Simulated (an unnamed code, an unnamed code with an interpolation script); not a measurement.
# GaS (P6_3/mmc): what limits a Wannier interpolation of GW, part 2 of 2

Aim: vary the Wannier model and the GW settings for GaS (P6_3/mmc) and see what the interpolated bands lose.

unnamed code; maximally localised Wannier functions, LDA, plane waves, PAW; PAW set soft_1. Known limits of the many-body steps: not at the basis limit; no spin-orbit coupling; coarse k mesh.

So far. Step 3 (Wannier model on 6×6×2): Near the gap the model misses directly solved bands by 22.1 meV r.m.s. and by 167 meV at most in the window tested. This tests the starting bands, not the corrections carried with them. Step 5 (G0W0: 6×6×2 mesh, 719 empty bands, screening to 150 eV …): The G0W0 gap on the mesh is 2.385 eV.

### Step 6. G0W0: 3×3×1 mesh, 719 empty bands, screening to 150 eV, PAW set soft_1 files

Level of this step: G0W0 on LDA, plane waves, PAW; PAW set soft_1 (unnamed code).

The input, input.yaml:

```yaml
crystal:
  lattice:
    - [3.585, 0.0, 0.0]
    - [-1.7925, 3.1047010726, 0.0]
    - [0.0, 0.0, 15.5]
  atoms:
    - { symbol: Ga, position: [0.3333333333, 0.6666666667, 0.17] }
    - { symbol: Ga, position: [0.6666666667, 0.3333333333, 0.67] }
    - { symbol: Ga, position: [0.3333333333, 0.6666666667, 0.33] }
    - { symbol: Ga, position: [0.6666666667, 0.3333333333, 0.83] }
    - { symbol: S, position: [0.3333333333, 0.6666666667, 0.6] }
    - { symbol: S, position: [0.6666666667, 0.3333333333, 0.1] }
    - { symbol: S, position: [0.3333333333, 0.6666666667, 0.9] }
    - { symbol: S, position: [0.6666666667, 0.3333333333, 0.4] }
kpoints:
  mp_grid: { grid: [3, 3, 1] }
hamiltonian:
  xc: lda
  pseudopotentials: { kind: paw, paw: { folder: soft_1 }, xc_functional: pbe }
scf:
  occupations: { method: fixed }
gw:
  n_empty_bands: 719
  ecut_chi: 150.0
  qp_bands: [v14, c8]
  screening: { model: contour_deformation }
```

On the command line:

```console
> dft run input.yaml --threads 3 --pin off --max-ram 92160MiB --backend cuda --events-out ev --progress --plain --runs-dir out --devices 1 --max-vram 13GiB
```

Numbers of over 12 decimals in the logs are rounded to 6 here.

The program printed:

```text
GPUs: using 1 of 1 available (devices: 1).
[...]
GPU FFT provider: cuFFT
GPU libraries: cuBLAS 13.8.2, cuFFT 12.4.0, cuSOLVER 12.3.4
Crystal: 8 atoms, lattice volume = 172.520 Å³
Basis set: ecut = 420 eV, 3333 PW (Γ)
Bands: 46, of which v1, the nominal top of the filled ones, is band 38 counted from 1 (37 counted from 0)
Symmetry: 24 space group operations
[...]
k-points: 3 of 9
[...]
0    32      4.6367   -19.5753     2.2929   -16.6544  0.7460     4.0005     4.0087  root
[...]
2    43     10.2500    -7.4618    -4.4726   -12.3186  0.7690    10.6362    10.6341  root
     2    44     10.2500    -7.4618    -4.4726   -12.3186  0.7690    10.6362    10.6341  root
     2    45     10.3225    -5.3575    -4.6321   -10.3534  0.7605    10.6902    10.6864  root
     2    46     11.6753    -6.9741    -5.1637   -12.5799  0.7506    12.1119    12.1173  root
[key lines of the parts left out:]
SCF converged after 9 iterations
Free energy (F): -18310.316809 eV
Fermi energy:    6.151992 eV
```

The job ended after 19 s (1 × NVIDIA H100 80GB HBM3 (shared by 6 runs) with 3 threads of AMD EPYC 7R13 (Zen 3), shared host; peak memory 1.5 GiB).

The G0W0 gap on the mesh is 2.396 eV.

### Step 7. G0W0: 6×6×2 mesh, 334 empty bands, screening to 90 eV, PAW set soft_1 files

Edit input.yaml of step 6 so:

```diff
@@ -15,3 +15,3 @@
 kpoints:
-  mp_grid: { grid: [3, 3, 1] }
+  mp_grid: { grid: [6, 6, 2] }
 hamiltonian:
@@ -22,4 +22,4 @@
 gw:
-  n_empty_bands: 719
-  ecut_chi: 150.0
+  n_empty_bands: 334
+  ecut_chi: 90
   qp_bands: [v14, c8]
```

The program printed:

```text
GPUs: using 1 of 1 available (devices: 1).
[...]
GPU FFT provider: cuFFT
GPU libraries: cuBLAS 13.8.2, cuFFT 12.4.0, cuSOLVER 12.3.4
Crystal: 8 atoms, lattice volume = 172.520 Å³
Basis set: ecut = 420 eV, 3333 PW (Γ)
Bands: 46, of which v1, the nominal top of the filled ones, is band 38 counted from 1 (37 counted from 0)
Symmetry: 24 space group operations
[...]
k-points: 14 of 72
[...]
0    32      4.5593   -19.1510     2.1056   -16.6546  0.7550     4.1664     4.1686  root
[...]
13    43     10.3930    -8.1691    -4.3778   -13.1901  0.7614    11.0423    11.0362  root
    13    44     10.3930    -8.1691    -4.3778   -13.1901  0.7614    11.0423    11.0362  root
    13    45     10.9362    -6.1558    -4.6025   -11.3417  0.7545    11.5227    11.5197  root
    13    46     10.9362    -6.1558    -4.6025   -11.3417  0.7545    11.5227    11.5197  root
[key lines of the parts left out:]
SCF converged after 9 iterations
Free energy (F): -18311.178778 eV
Fermi energy:    6.098778 eV
```

Wall time 85 s (1 × NVIDIA H100 80GB HBM3 (shared by 6 runs) with 3 threads); peak memory 1.6 GiB; 2.3 min of CPU time.

The G0W0 gap on the mesh is 2.281 eV.

### Step 8. G0W0: 6×6×2 mesh, 719 empty bands, screening to 150 eV, plasmon pole, PAW set soft_1 files

Edit input.yaml of step 7 so:

```diff
@@ -22,5 +22,5 @@
 gw:
-  n_empty_bands: 334
-  ecut_chi: 90
+  n_empty_bands: 719
+  ecut_chi: 150.0
   qp_bands: [v14, c8]
-  screening: { model: contour_deformation }
+  screening: { model: godby_needs }
```

The program printed:

```text
GPUs: using 1 of 1 available (devices: 1).
[...]
GPU FFT provider: cuFFT
GPU libraries: cuBLAS 13.8.2, cuFFT 12.4.0, cuSOLVER 12.3.4
Crystal: 8 atoms, lattice volume = 172.520 Å³
Basis set: ecut = 420 eV, 3333 PW (Γ)
Bands: 46, of which v1, the nominal top of the filled ones, is band 38 counted from 1 (37 counted from 0)
Symmetry: 24 space group operations
[...]
k-points: 14 of 72
[...]
0    32      4.5593   -19.1510     1.9076   -16.6546  0.7739     3.9686     3.9705  root
[...]
13    43     10.3930    -8.1691    -4.4767   -13.1901  0.7875    10.9392    10.9373  root
    13    44     10.3930    -8.1691    -4.4767   -13.1901  0.7875    10.9392    10.9373  root
    13    45     10.9362    -6.1558    -4.6631   -11.3417  0.7935    11.4574    11.4590  root
    13    46     10.9362    -6.1558    -4.6631   -11.3417  0.7935    11.4574    11.4590  root
[key lines of the parts left out:]
SCF converged after 9 iterations
Free energy (F): -18311.178778 eV
Fermi energy:    6.098778 eV
```

It took 6.4 min on 1 × NVIDIA H100 80GB HBM3 (shared by 6 runs) with 3 threads; peak memory 7.8 GiB.

The G0W0 gap on the mesh is 2.365 eV.

### Step 9. Interpolated results

Times are wall times on 1 × NVIDIA H100 80GB HBM3 (shared by 6 runs) with 3 threads of AMD EPYC 7R13 (Zen 3), shared host, good to a factor of about two.

| GW mesh | empty bands | cutoff (eV) | frequency | gap on mesh (eV) | gap over zone (eV) | direct gap (eV) | valence width (eV) | GW time |
| --- | --- | --- | --- | --- | --- | --- | --- | --- |
| 6×6×2 | 719 | 150 | contour deformation | 2.385 | 2.385 | 2.621 | 7.608 | 4.3 min |
| 3×3×1 | 719 | 150 | contour deformation | 2.396 | 2.303 | 2.554 | 7.676 | 19 s |
| 6×6×2 | 334 | 90 | contour deformation | 2.281 | 2.281 | 2.624 | 7.674 | 85 s |
| 6×6×2 | 719 | 150 | plasmon pole | 2.365 | 2.365 | 2.651 | 7.758 | 6.4 min |

### Step 10. Outcome

| Quantity | Value |
| --- | --- |
| 6×6×2 mesh, 719 empty bands, screening to 150 eV, PAW set soft_1 files | 2.38 eV |
| 3×3×1 mesh, 719 empty bands, screening to 150 eV, PAW set soft_1 files | 2.30 eV |
| 6×6×2 mesh, 334 empty bands, screening to 90 eV, PAW set soft_1 files | 2.28 eV |
| 6×6×2 mesh, 719 empty bands, screening to 150 eV, plasmon pole, PAW set soft_1 files | 2.37 eV |

The largest change, −0.10 eV in the gap over the zone, comes with 6×6×2 mesh, 334 empty bands, screening to 90 eV, PAW set soft_1 files. The first run is a reference, not a converged one, and where a row moves several settings no single cause can be named. Rows on another GW mesh add that mesh's corrections to the bands of the one model. Coarser Wannier mesh (6×6×2): the miss near the gap goes from 2 (the model on 12×12×4) to 22 meV and the total spread from 86.6 to 75.1 Å². Nothing frozen (6×6×2): the miss near the gap goes from 22 (the model on 6×6×2) to 113 meV and the total spread from 75.1 to 70.6 Å². With 3×3×1 mesh, 719 empty bands, screening to 150 eV, PAW set soft_1 files the gap over the zone moves by −0.08 eV and that on the mesh by +0.01 eV. With 6×6×2 mesh, 334 empty bands, screening to 90 eV, PAW set soft_1 files the gap over the zone moves by −0.10 eV and that on the mesh by −0.10 eV. With 6×6×2 mesh, 719 empty bands, screening to 150 eV, plasmon pole, PAW set soft_1 files the gap over the zone moves by −0.02 eV and that on the mesh by −0.02 eV. Gaps over the zone and on the mesh differ where an edge lies off the mesh, or where a GW run starts from another density: the starting gap over the zone is 1.401 eV, on the GW meshes it is 1.401 eV and 1.376 eV. The many-body steps are scalar-relativistic: spin-orbit coupling is not in them.

[Paths, hosts, dates, memory and timing lines, banners, echoed tables and standing remarks are left out of the program output.]

[Logs are printed without paths, hosts, clocks, repeated set-up lines and the standing remarks that a program may print on its own settings, such as how far it seeks lower states.]

[Runs of the session that timed out or met a known fault of the program may be left out.]

[Hosts, paths, dates, database ids (printed as entryN), source tags and the programs' standing remarks are cut or masked in the printed files.]
